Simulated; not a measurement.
# What other settings do to the phonons of LuP (Fm-3m)

Which inputs matter for the phonons of LuP (Fm-3m), and which break the run?

Method: DFT LDA, scalar-relativistic, plane waves, PAW.

## (1) The starting structure

Symmetry: Fm-3m, No. 225, cubic system. Conventional cell: a = 5.391 Å, b = 5.391 Å, c = 5.391 Å, α = 90.00°, β = 90.00°, γ = 90.00°. Nearest to Lu lie 6 P at 2.70 Å. P has 6 Lu at 2.70 Å nearest. Farther neighbours are not listed.

## (2) Linear response at the zone centre

The cell comes from relaxations at this level that are not shown. The zone centre comes first: it holds the modes that light can see, as far as symmetry allows. No field response is asked, since the mesh shows no gap.

Contents of input.yaml:

```yaml
crystal:
  lattice:
    - [0.0, 2.6954447061, 2.6954447061]
    - [2.6954447061, 0.0, 2.6954447061]
    - [2.6954447061, 2.6954447061, 0.0]
  atoms:
    - { symbol: Lu, position: [0.0, 0.0, 0.0] }
    - { symbol: P, position: [0.5, 0.5, 0.5] }
kpoints:
  mp_grid: { grid: [12, 12, 12] }
hamiltonian:
  xc: lda
scf:
  occupations: { method: methfessel_paxton, width: 0.15 }
output:
  eigenvalues: true
phonons:
  method: dfpt
```

Command:

```sh
$ dft run input.yaml --threads 4 --pin off --max-ram 7168MiB --backend cpu --events-out ev --progress --plain --runs-dir out
```

Numbers of over 12 decimals in the logs are rounded to 6 here.

What it wrote:

```text
Engine: dft, aarch64-unknown-linux-gnu
Pseudopotentials: kind: paw
Pseudopotential: Lu, paw, valence charge 25, recommended cutoff 420 eV (normal), Lu.paw
Pseudopotential: P, paw, valence charge 5, recommended cutoff 420 eV (normal), P.paw
Functional definition: SPW92
  exchange = slater_x
  correlation = pw_c
Crystal: 2 atoms, lattice volume = 39.167 Å³
Basis set: ecut = 420 eV, 749 PW (Γ), exchange–correlation on 54×54×54 points (8 copies of the dense FFT grid, shifted against one another)
Bands: 19, of which v1, the nominal top of the filled ones, is band 15 counted from 1 (14 counted from 0)
Symmetry: 48 space group operations
k-points: 163 of 1728 (irreducible under 8 space group operations, time reversal used)
Non-local potential: Lu, projectors of the file, l = 0: 3, l = 1: 2, l = 2: 2, l = 3: 3
Non-local potential: P, projectors of the file, l = 0: 2, l = 1: 2, l = 2: 2
PAW form: soft (Blöchl's): semilocal exchange-correlation on the pseudo side does not see the compensation charge
PAW frozen core: Lu, regenerated for the run's functional, and the local potential with it (the file was generated under x = pbe(κ = 0.804, μ = 0.219515), c = pbe(β = 0.066725))
PAW frozen core: P, regenerated for the run's functional, and the local potential with it (the file was generated under x = pbe(κ = 0.804, μ = 0.219515), c = pbe(β = 0.066725))
PAW one-centre angular grid: Lu, 590 points (default); XC on 64 Gauss nodes
PAW one-centre angular grid: P, 110 points (default); XC on 64 Gauss nodes
Initial density: superposition of atomic densities (neutral atoms: chi_scale 0, normalization atom), corrected by the library's trained network
Initial wavefunctions: pseudopotential atomic-orbital guess
Functional: x = slater, c = lda
SCF iter   1: F=—  HF=-15222.231713 eV  |F-HF|=—  |Δ(HF+E_count)|=         —  Δρ=4.70e-3  dr2=7.92e-3  ethr=1.77e-3  ⟨swp⟩=5.5  Hψ=17600  notcnv=0
preconditioner: auto → none  [insulator: Δε(μ)=0.143 eV  Ē_g=13.019 eV  σ=0.150 eV  W_gap=0.64  n_scr=14 (ndim 8)  ℏωp=31.4 eV  f_vac=0.000  D(μ)=0.24/eV (n_scr^D=0)  ε∞_Penn≈6.8]
SCF iter   2: F=—  HF=-15222.228625 eV  |F-HF|=—  |Δ(HF+E_count)|=   3.09e-3  S|Δr|=    0.00e0  Δρ=2.70e-3  dr2=1.80e-3  ethr=2.64e-5  ⟨swp⟩=2.4  Hψ=7542  notcnv=0  defer=1
SCF iter   3: F=—  HF=-15222.228063 eV  |F-HF|=—  |Δ(HF+E_count)|=   5.62e-4  S|Δr|=    0.00e0  Δρ=1.33e-3  dr2=3.96e-4  ethr=6.01e-6  ⟨swp⟩=3.2  Hψ=6745  notcnv=0  defer=1
SCF iter   4: F=—  HF=-15222.227916 eV  |F-HF|=—  |Δ(HF+E_count)|=   1.47e-4  S|Δr|=    0.00e0  Δρ=6.53e-4  dr2=1.54e-4  ethr=1.32e-6  ⟨swp⟩=2.7  Hψ=6511  notcnv=0  defer=1
SCF iter   5: F=—  HF=-15222.227880 eV  |F-HF|=—  |Δ(HF+E_count)|=   3.59e-5  S|Δr|=    0.00e0  Δρ=1.51e-4  dr2=8.25e-6  ethr=5.14e-7  ⟨swp⟩=2.0  Hψ=3870  notcnv=0  defer=1
SCF iter   6: F=—  HF=-15222.227879 eV  |F-HF|=—  |Δ(HF+E_count)|=   1.10e-6  S|Δr|=    0.00e0  Δρ=2.40e-5  dr2=8.27e-8  ethr=2.75e-8  ⟨swp⟩=2.1  Hψ=5378  notcnv=0  defer=1
SCF iter   7: F=—  HF=-15222.227878 eV  |F-HF|=—  |Δ(HF+E_count)|=   3.48e-7  S|Δr|=    0.00e0  Δρ=5.10e-6  dr2=1.60e-8  ethr=2.76e-10  ⟨swp⟩=3.0  Hψ=6733  notcnv=0  defer=1
SCF iter   8: F=—  HF=-15222.227878 eV  |F-HF|=—  |Δ(HF+E_count)|=   3.72e-9  S|Δr|=    0.00e0  Δρ=2.55e-6  dr2=3.97e-9  ethr=5.35e-11  ⟨swp⟩=2.0  Hψ=4043  notcnv=0  defer=1
SCF iter   9: F=—  HF=-15222.227878 eV  |F-HF|=—  |Δ(HF+E_count)|=   1.17e-9  S|Δr|=    0.00e0  Δρ=1.55e-7  dr2=4.21e-12  ethr=1.00e-12  ⟨swp⟩=9.4  Hψ=28263  notcnv=0
SCF iter  10: F=-15222.227878 eV  HF=-15222.227878 eV  |F-HF|=3.64e-12  |Δ(HF+E_count)|=  7.28e-12  S|Δr|=    0.00e0  Δρ=5.77e-8  dr2=1.72e-12  ethr=1.00e-12  ⟨swp⟩=7.5  Hψ=18273  notcnv=0
SCF 1 converged in 10 iterations: F = -15222.227878 eV  dr2 = 1.72e-12
  greatest PAW one-centre occupation: 0.998 electrons in one spin orbital (limit 2), on the Lu atom at site 0 (counted from 0), in its partial waves of l = 0
DFPT response loops at Γ: preconditioner auto → Kerker (q_TF=auto, 2.610 Å⁻¹) (partly filled bands, converged f_vac=0.000); β = 1.00, the filter's whole step (`scf.mixing.beta` (0.50) is not read by the response loops under this deck's `scf.mixing.preconditioner`; to damp them name `kerker` or `kerker_dos`, under which they read `scf.mixing.beta`, and type it under 1.00, their step now; both keys bind the ground state too); Broyden in place of MSR1
SCF converged after 10 iterations
Stability not checked: this state was not tested for a lower state beside it, because cold or Methfessel-Paxton smearing, or corrected tetrahedra, fill the levels in a way that the test cannot read (fill_not_monotonic; see scf.lower_state_search)
Free energy (F): -15222.227878 eV
Harris-Foulkes:  -15222.227878 eV  (|F-HF|=3.64e-12)
Internal energy: -15222.227993 eV  (E = F + TS)
E sigma→0 (E₀):  -15222.227907 eV
Entropy (-TS):   0.000114 eV (0.057 meV/atom)
Fermi energy:    13.326577 eV
--- Per-component energies (eV) ---
  E_band       = 38.773900
  E_kinetic    = 495.289813
  E_local      = -6989.568251  (includes V_loc(G=0)·N_el)
  E_nonlocal   = 621.777783
  E_hartree    = 2948.629807
  E_xc         = -280.601516
  E_vxc        = -322.687247  (∫ρ·V_xc dr)
  E_paw        = -7676.178008  (= ΣΔE_a)
  E_vpaw       = 336.702262  (= ΣTr[D̂ρ^β])
  E_aug_tail   = 0.000034  (compensation charges beyond the density's cutoff)
  E_ewald      = -4344.013641
  E_core_change = 2.435986  (= ΣΔE_core)
  E_smearing   = 0.000114  (= −TS)
  E_closure    = -0.000000  (closes the sum)
  Σ components = -15222.227878   (vs F -15222.227878, Δ=0.00e0)
--- Band table (eV; the first three rows and the last of 163) ---
  k-point 0: bands = [... 11 lower, 9.1058, 14.1355, 14.1355, 14.1355, 14.8233, 14.8233, 14.8233, 15.7669]
  k-point 1: bands = [... 11 lower, 9.1060, 13.2614, 13.5604, 13.5604, 15.0427, 15.0427, 15.2422, 16.4057]
  k-point 2: bands = [... 11 lower, 9.1064, 11.9589, 12.7467, 12.7467, 15.4573, 15.4573, 15.5454, 17.6383]
  k-point 162: bands = [... 11 lower, 9.1008, 10.6310, 10.6310, 10.6565, 16.6456, 16.6456, 17.1369, 19.3291]
--- Phonons (Γ-DFPT): 2 representative perturbations + reference, on 163 of 1728 k-points (Σ response iterations 6) ---
  k mesh reduced under 8 symmetry operations, with k and −k counted as one. Each operation leaves every solved perturbation unchanged. A smaller set is not used because it would not reduce the number of displacements times k-points to solve
  ASR residual: 5.236e-5 → 0.000e0 eV/Å²; symmetrization residual: 2.331e-6 eV/Å²
  ASR residual per site (eV/Å²): 5.24e-5 2.74e-5
  Γ frequencies (cm⁻¹): 0.00 0.00 0.00 266.23 266.23 266.23
  non-analytic LO–TO correction: not included (Born effective charges unavailable; polar crystals: no LO–TO splitting at Γ)
```

Wall time 20 s (4 threads of Arm Neoverse N1, shared host); peak memory 0.65 GiB.

This step gave:

```
volume per atom                                         : 19.58 Å³
gap on the k-mesh                                       : 0 eV
sum-rule residual before enforcement                    : 5.24e-5 eV/Å²
point group                                             : m-3m
highest optical mode at the zone centre (no LO-TO term) : 266.2 cm⁻¹
lowest optical zone-centre mode                         : 266.2 cm⁻¹
```

Patterns of degenerate modes are one choice out of their space. The modes at Γ (shares of kinetic energy by element, %):

```csv
mode,frequency (cm⁻¹),symmetry,Lu %,P %
1,0.0,acoustic,85,15
2,0.0,acoustic,85,15
3,0.0,acoustic,85,15
4,266.2,T1u,15,85
5,266.2,T1u,15,85
6,266.2,T1u,15,85
```

Displacements in mode 6 (266.2 cm⁻¹), the largest set to 1:
```
Lu1  0.00  0.00 -0.18
P2   0.00  0.00  1.00
```

Before it was imposed, the acoustic sum rule was missed by 5.2e-5 eV/Å². Small misses are needed for a sound result but don't prove that mesh and cutoff are converged. The lowest optical mode is real, 266 cm⁻¹.

## (3) Phonons on a q mesh

Stability and thermal properties need the whole zone. Linear response on a 4×4×4 q mesh gives force constants as far as a supercell of that size would.

Edit input.yaml of step 2 so:

```diff
@@ -18 +18,8 @@
   method: dfpt
+  qmesh: [4, 4, 4]
+  temperatures: { t_max: 1000, t_step: 50 }
+  qpath:
+    path:
+      - [[0.0, 0.0, 0.0], [0.5, 0.0, 0.5], [0.625, 0.25, 0.625]]
+      - [[0.375, 0.375, 0.75], [0.0, 0.0, 0.0], [0.5, 0.5, 0.5], [0.5, 0.25, 0.75], [0.5, 0.0, 0.5]]
+    npoints: 10
```

What it wrote:

```text
[...]
Crystal: 2 atoms, lattice volume = 39.167 Å³
Basis set: ecut = 420 eV, 749 PW (Γ), exchange–correlation on 54×54×54 points (8 copies of the dense FFT grid, shifted against one another)
Bands: 19, of which v1, the nominal top of the filled ones, is band 15 counted from 1 (14 counted from 0)
Symmetry: 48 space group operations
k-points: 72 of 1728
[...]
SCF iter   1: F=—  HF=-15222.231826 eV  |F-HF|=—  |Δ(HF+E_count)|=         —  Δρ=4.70e-3  dr2=7.93e-3  ethr=1.77e-3  ⟨swp⟩=5.5  Hψ=7759  notcnv=0
[...]
SCF iter  10: F=-15222.227878 eV  HF=-15222.227878 eV  |F-HF|=5.46e-12  |Δ(HF+E_count)|=  3.64e-12  S|Δr|=    0.00e0  Δρ=1.02e-7  dr2=5.01e-12  ethr=1.00e-12  ⟨swp⟩=9.8  Hψ=10442  notcnv=0
SCF 1 converged in 10 iterations: F = -15222.227878 eV  dr2 = 5.01e-12
[...]
iter 1 solved again at ethr=2.19e-8 eV; its pass at ethr=3.10e-3 eV (dr2=6.57e-6 eV) is discarded
SCF iter   1: F=—  HF=-15222.227878 eV  |F-HF|=—  |Δ(HF+E_count)|=         —  Δρ=9.78e-7  dr2=9.89e-11  ethr=2.19e-8  ⟨swp⟩=5.4  Hψ=14128  notcnv=0
eigensolver tolerance schedule: the retry pair's looser diagonalisation over-reported the residual by 66373.30 of it (diagonalisation noise at 0.88 of the residual, at the tolerance the schedule requests for it); recorded, not acted on — ethr = c·dr2/N_el stays at c = 1.0e-1
[...]
SCF iter   2: F=—  HF=-15222.227878 eV  |F-HF|=—  |Δ(HF+E_count)|=   1.90e-7  S|Δr|=    0.00e0  Δρ=6.44e-7  dr2=1.09e-10  ethr=1.00e-12  ⟨swp⟩=4.9  Hψ=5113  notcnv=0
[...]
SCF iter   5: F=-15222.227878 eV  HF=-15222.227878 eV  |F-HF|=1.82e-12  |Δ(HF+E_count)|=  3.64e-12  S|Δr|=    0.00e0  Δρ=1.39e-7  dr2=2.51e-12  ethr=1.00e-12  ⟨swp⟩=3.0  Hψ=3326  notcnv=0
SCF 2 converged in 5 iterations: F = -15222.227878 eV  dr2 = 2.51e-12
phonons: the bands overlap, so this run is a metal and interpolates without the dipole-dipole term. If the crystal is really an insulator or semiconductor, its LO-TO splitting is missing
NSCF: frozen V_eff on 72 k-points
[...]
DFPT response loops at q = (0, 0, 0) (fractional): preconditioner auto → Kerker (q_TF=auto, 2.610 Å⁻¹) (partly filled bands, converged f_vac=0.000); β = 1.00, the filter's whole step (`scf.mixing.beta` (0.50) is not read by the response loops under this deck's `scf.mixing.preconditioner`; to damp them name `kerker` or `kerker_dos`, under which they read `scf.mixing.beta`, and type it under 1.00, their step now; both keys bind the ground state too); Broyden in place of MSR1
[...]
SCF converged after 10 iterations
[...]
Free energy (F): -15222.227878 eV
[...]
Internal energy: -15222.227993 eV  (E = F + TS)
E sigma→0 (E₀):  -15222.227907 eV
Entropy (-TS):   0.000114 eV (0.057 meV/atom)
Fermi energy:    13.326577 eV
[...]
--- Band table (eV; the first three rows and the last of 72) ---
  k-point 0: bands = [... 11 lower, 9.1058, 14.1355, 14.1355, 14.1355, 14.8233, 14.8233, 14.8233, 15.7669]
  k-point 1: bands = [... 11 lower, 9.1060, 13.2614, 13.5604, 13.5604, 15.0427, 15.0427, 15.2422, 16.4057]
  k-point 2: bands = [... 11 lower, 9.1064, 11.9589, 12.7467, 12.7467, 15.4573, 15.4573, 15.5454, 17.6383]
  k-point 71: bands = [... 11 lower, 9.1008, 10.6310, 10.6310, 10.6565, 16.6456, 16.6456, 17.1369, 19.3291]
--- Phonons (Γ-DFPT): 2 representative perturbations + reference (Σ response iterations 6) ---
  ASR residual: 8.827e-5 → 0.000e0 eV/Å²; symmetrization residual: 2.361e-6 eV/Å²
  ASR residual per site (eV/Å²): 8.83e-5 5.22e-5
  Γ frequencies (cm⁻¹): 0.00 0.00 0.00 266.23 266.23 266.23
--- Phonons (arbitrary-q DFPT): 8 irreducible q on the 4×4×4 mesh ---
  q = [0.0000, 0.0000, 0.0000] (star 1, of the zone-centre solve; hermiticity 6.88e-7, symmetrization 4.77e-12): -0.00 0.00 0.00 266.23 266.23 266.23
  q = [0.0000, 0.0000, 0.2500] (star 8, 2 solved perturbations on 936 of 1728 k-point pairs; hermiticity 1.68e-7, symmetrization 3.34e-13): 77.92 77.92 109.22 276.84 276.84 321.37
[...]
q = [0.0000, 0.2500, 0.2500] (star 6, 4 solved perturbations in 1608 linear systems a pass and spin channel, the states on 510 of 1728 k-point pairs; hermiticity 1.53e-7, symmetrization 1.25e-12): 63.67 63.67 122.77 280.52 280.52 312.08
[...]
sum rule: each row above includes the acoustic sum rule's correction from the zone centre's row sums; it moved no ω² by more than (0.68 cm⁻¹)²
  mesh force constants: q→R imaginary residual 3.81e-18; ASR residual 8.827e-5 → 0.000e0 eV/Å²; symmetrization residual 1.066e-14 eV/Å²
  interpolated dispersion: 62 rows × 6 modes
  density of states and harmonic sums: on the 20×20×20 q-mesh, interpolated from the force constants of a 4×4×4 supercell (no non-analytic term)
  largest difference from the sums on the solved wave vectors: F 1.24e-2 eV, S 1.64e-5 and C_V 4.01e-6 eV/K
  zero-point energy: 0.075137 eV/cell   skipped modes (ω ≤ 0): 3   left out of the sums: 6.25e-5 of the cell's modes: C_V's classical limit lies that fraction below 3 k_B per atom; for a crystal, a wire or a layer, F and S can be off by more, and a phonons.interpolated_qmesh denser along its periods is the remedy for the sampling
```

Elapsed: 11 min, on 4 threads; peak memory 3.1 GiB.

This step gave:

```
sum-rule residual before enforcement                       : 8.83e-5 eV/Å²
lowest frequency on the path                               : 0 cm⁻¹
highest frequency on the path or at a solved wavevector    : 333.5 cm⁻¹
mean frequency                                             : 202 cm⁻¹
Debye temperature (second moment)                          : 417 K
logarithmic mean frequency                                 : 175 cm⁻¹
lowest mode on the q mesh (acoustic modes at Γ apart)      : 63.67 cm⁻¹
zero-point energy per atom                                 : 37.57 meV
heat capacity at 300 K                                     : 22.74 J/(mol atoms K)
vibrational entropy at 300 K                               : 30.47 J/(mol atoms K)
edges of the widest gap between branches, on path and mesh : 162.1, 266.2 cm⁻¹
```

Frequencies (cm⁻¹) solved at each irreducible wavevector; negative means imaginary. Frequencies by wavevector, by row:

```csv
q in reciprocal lattice units,star,mode 1,mode 2,mode 3,mode 4,mode 5,mode 6
0 0 0,1,0,0,0,266.2,266.2,266.2
0 0 0.25,8,77.9,77.9,109.2,276.8,276.8,321.4
0 0 -0.5,4,108.9,108.9,162.1,282.5,282.5,332.1
0 0.25 0.25,6,63.7,63.7,122.8,280.5,280.5,312.1
0 0.25 -0.5,24,101.1,108.7,131.8,282.9,299.4,319.7
0 0.25 -0.25,12,85.2,108.8,144.2,286.2,298.2,322.2
0 -0.5 -0.5,3,88.9,88.9,109.3,270.8,270.8,312.3
0.25 -0.5 -0.25,6,101.2,101.2,131.6,304.5,304.5,308.8
```

Symmetry leaves 8 wavevectors to solve. The lowest mode among them, the acoustic zeros apart, lies at q = (0, 0.25, 0.25) and is real, 63.7 cm⁻¹.

[end of part 1 of 2]

[Logs are printed without paths, hosts, clocks, repeated set-up lines and the standing remarks that a program may print on its own settings, such as how far it seeks lower states.]

[Hosts, paths, dates, database ids (printed as entryN), source tags and the programs' standing remarks are cut or masked in the printed files.]
